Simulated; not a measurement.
## GaAs (F-43m): G0W0 under other settings

Aim: change settings of a G0W0 run on GaAs (F-43m) and see what moves.

Calculated with an electronic-structure code; G0W0 on PBE, plane waves, PAW; PAW set soft_1.

This is a report of a sequence of runs, with most program output left out.

## Step 1: The structure

The structure is cubic, space group F-43m (No. 216). Conventional cell: a = 5.654 Å, b = 5.654 Å, c = 5.654 Å, α = 90.00°, β = 90.00°, γ = 90.00°. Nearest to Ga lie 4 As at 2.45 Å. Nearest to As lie 4 Ga at 2.45 Å. Farther neighbours are not listed.

The cell and positions come from the Crystallography Open Database and are kept as given unless a step says otherwise.

## Step 2: The base run: 4×4×4 mesh, 102 empty bands, screening to 100 eV, PAW set soft_1 files

G0W0 replaces the xc potential by the self-energy, built once from these orbitals. Only a window of levels is corrected, while the sums run over the empty bands that the input names. This step takes PAW set soft_1 files.

The input, input.yaml:

```yaml
crystal:
  lattice:
    - [0.0, 2.82685, 2.82685]
    - [2.82685, 0.0, 2.82685]
    - [2.82685, 2.82685, 0.0]
  atoms:
    - { symbol: Ga, position: [0.0, 0.0, 0.0] }
    - { symbol: As, position: [0.25, 0.25, 0.25] }
kpoints:
  mp_grid: { grid: [4, 4, 4] }
hamiltonian:
  xc: pbe
  pseudopotentials: { kind: paw, paw: { folder: soft_1 } }
scf:
  occupations: { method: fixed }
gw:
  n_empty_bands: 102
  ecut_chi: 100
  qp_bands: [v2, c2]
  qp_kpoints: band_edges
  screening: { model: contour_deformation }
```

Started as:

```sh
$ dft run input.yaml --threads 3 --pin off --max-ram 92160MiB --backend cuda --events-out ev --progress --plain --runs-dir out --devices 1 --max-vram 13GiB
```

The job ended after 12 s (1 × NVIDIA H100 80GB HBM3 (shared by 6 runs) with 3 threads of AMD EPYC 7R13 (Zen 3), shared host; peak memory 1.1 GiB).

Numbers from this step:

* bands summed: 116
* RPA ε∞ on this mesh (eigenvalues): 140.2, 140.2, 140.2
* plane waves in the screening matrix: 113
* q-points in the mesh: 64
* G0W0 gap on the mesh: 1.327 eV
* k of the valence top: 0, 0, 0
* k of the conduction bottom: 0, 0, 0
* starting gap on the mesh: 0.5070 eV
* Z at the valence top: 0.7576
* Z at the conduction bottom: 0.7665
* least direct G0W0 gap on the computed points: 1.327 eV

The gap on the mesh goes from 0.51 eV to 1.33 eV, a correction of +0.82 eV. Between the two edge states, bare exchange in place of the xc potential would open the gap by 6.27 eV, and correlation takes back 5.45 eV.

## Step 3: Variant: other PAW set

This step: G0W0 on PBE, plane waves, PAW.

Edit input.yaml of step 2 so:

```diff
@@ -12,3 +12,3 @@
   xc: pbe
-  pseudopotentials: { kind: paw, paw: { folder: soft_1 } }
+  pseudopotentials: { kind: paw, source: jth }
 scf:
```

It took 22 s on 1 × NVIDIA H100 80GB HBM3 (shared by 6 runs) with 3 threads; peak memory 1.6 GiB; 19 s of CPU time.

The G0W0 gap on the mesh is 1.391 eV.

Against the base:

```
setting            base  variant
  files  PAW set soft_1  JTH PAW
```

```
                                    quantity  variant   base
                    starting gap on the mesh    0.498  0.507
                        G0W0 gap on the mesh    1.391  1.327
least direct G0W0 gap on the computed points    1.391  1.327
                        Z at the valence top    0.757  0.758
                  Z at the conduction bottom    0.765  0.766
```

## Step 4: Variant: static remainder

This step: G0W0 on PBE, plane waves, norm-conserving pseudopotentials.

input.yaml, the sections that differ from step 3:

```yaml
hamiltonian:
  xc: pbe
  pseudopotentials: { kind: nc }
gw:
  n_empty_bands: 47
  ecut_chi: 100
  qp_bands: [v2, c2]
  qp_kpoints: band_edges
  screening: { model: contour_deformation }
  static_remainder: true
# crystal, kpoints, scf: as in step 3
```

Run time: 9.6 s. Hardware: 1 × NVIDIA H100 80GB HBM3 (shared by 6 runs) with 3 threads; peak memory 0.94 GiB; 5.9 s of CPU time.

Against the base:

```csv
setting,base,variant
files,PAW set soft_1,norm-conserving
empty bands,102,47
static remainder,-,true
```

| quantity | variant | base |
| --- | --- | --- |
| starting gap on the mesh | 0.503 | 0.507 |
| G0W0 gap on the mesh | 0.983 | 1.327 |
| least direct G0W0 gap on the computed points | 0.983 | 1.327 |
| Z at the valence top | 0.759 | 0.758 |
| Z at the conduction bottom | 0.766 | 0.766 |

## Step 5: Variant: wider window of levels

This step: G0W0 on PBE, plane waves, PAW; PAW set soft_1.

input.yaml, the sections that differ from step 4:

```yaml
hamiltonian:
  xc: pbe
  pseudopotentials: { kind: paw, paw: { folder: soft_1 } }
gw:
  n_empty_bands: 102
  ecut_chi: 100
  qp_bands: [v8, c4]
  qp_kpoints: [[0, 0, 0]]
  screening: { model: contour_deformation }
# crystal, kpoints, scf: as in step 4
```

It took 7.3 s on 1 × NVIDIA H100 80GB HBM3 (shared by 6 runs) with 3 threads; peak memory 1 GiB.

Absolute levels on the run's own zero. QP, by row:

```
k index  band  KS (eV)  Sigma_x (eV)  Sigma_c (eV)  Vxc (eV)       Z  QP linearised (eV)  QP (eV)  source          doubts
      0     7   -6.866        -56.56         10.71    -43.21   0.677              -9.609   -9.508    root  energies_apart
      0     8   -6.866        -56.56         10.71    -43.21   0.677              -9.609   -9.508    root  energies_apart
      0     9   -6.788         -56.9         10.69    -43.54  0.6791              -9.562    -9.45    root  energies_apart
      0    10   -6.788         -56.9         10.69    -43.54  0.6791              -9.562    -9.45    root  energies_apart
      0    11   -4.757        -20.99          6.67       -14  0.6202              -5.084   -5.079    root                
      0    12    7.972        -17.16         1.434    -15.32  0.7576                7.56    7.567    root                
      0    13    7.972        -17.16         1.434    -15.32  0.7576                7.56    7.567    root                
      0    14    7.972        -17.16         1.434    -15.32  0.7576                7.56    7.567    root                
      0    15    8.479        -11.62        -4.013    -16.05  0.7665                 8.9    8.893    root                
      0    16    11.68        -7.732        -4.365    -12.18  0.7528               11.77    11.77    root                
      0    17    11.68        -7.732        -4.365    -12.18  0.7528               11.77    11.77    root                
      0    18    11.68        -7.732        -4.365    -12.18  0.7528               11.77    11.77    root
```

Against the base:

| setting | base | variant |
| --- | --- | --- |
| levels asked | v2 to c2 | v8 to c4 |
| points asked | band edges | [[0, 0, 0]] |

## Step 6: Outcome

```json
{
  "base": "1.33 eV, 12 s",
  "other PAW set": "1.39 eV, 22 s",
  "static remainder": "0.98 eV, 9.6 s",
  "wider window of levels": "direct gap at the listed points 1.33 eV, 7.3 s"
}
```

Other PAW set: the gap moves by +0.06 eV (the plane-wave cutoff goes from 420 to 3600 eV). Static remainder: the gap moves by −0.34 eV (the plane-wave cutoff goes from 420 to 1142.88 eV); such settings are too crude to quote. The variant differs from the base in files, empty bands and static remainder together, so the change can't be laid to one of them. This option needs pseudo pair densities, which the log warns can misplace gaps. Wider window of levels: only the listed points were computed; the least direct gap there is 1.33 eV, with levels asked and points asked changed against the base. All runs here use a coarse mesh and modest cutoffs; they test settings and are not final values. The 4×4×4 mesh is coarse for this cell (its supercell is 16 Å along the shortest edge). The RPA ε∞ on it, from the PBE start, is 140.23; such meshes misread the long-range screening, most where the gap is narrow. On this mesh the RPA ε∞ passes 90, more than nearly any semiconductor shows; a coarse mesh does this where one point with a narrow direct gap carries much weight. The screening is then too strong, and the G0W0 gap should not be taken as the material's. The many-body steps are scalar-relativistic: spin-orbit coupling is not in them.

[Paths, hosts, dates, memory and timing lines, banners, echoed tables and standing remarks are left out of the program output.]

[Logs are printed without paths, hosts, clocks, repeated set-up lines and the standing remarks that a program may print on its own settings, such as how far it seeks lower states.]

[Runs of the session that timed out or met a known fault of the program may be left out.]

[Cells called generated may have been cut or substituted from an entry of the Crystallography Open Database or the Materials Project.]

[Hosts, paths, dates, database ids (printed as entryN), source tags and the programs' standing remarks are cut or masked in the printed files.]
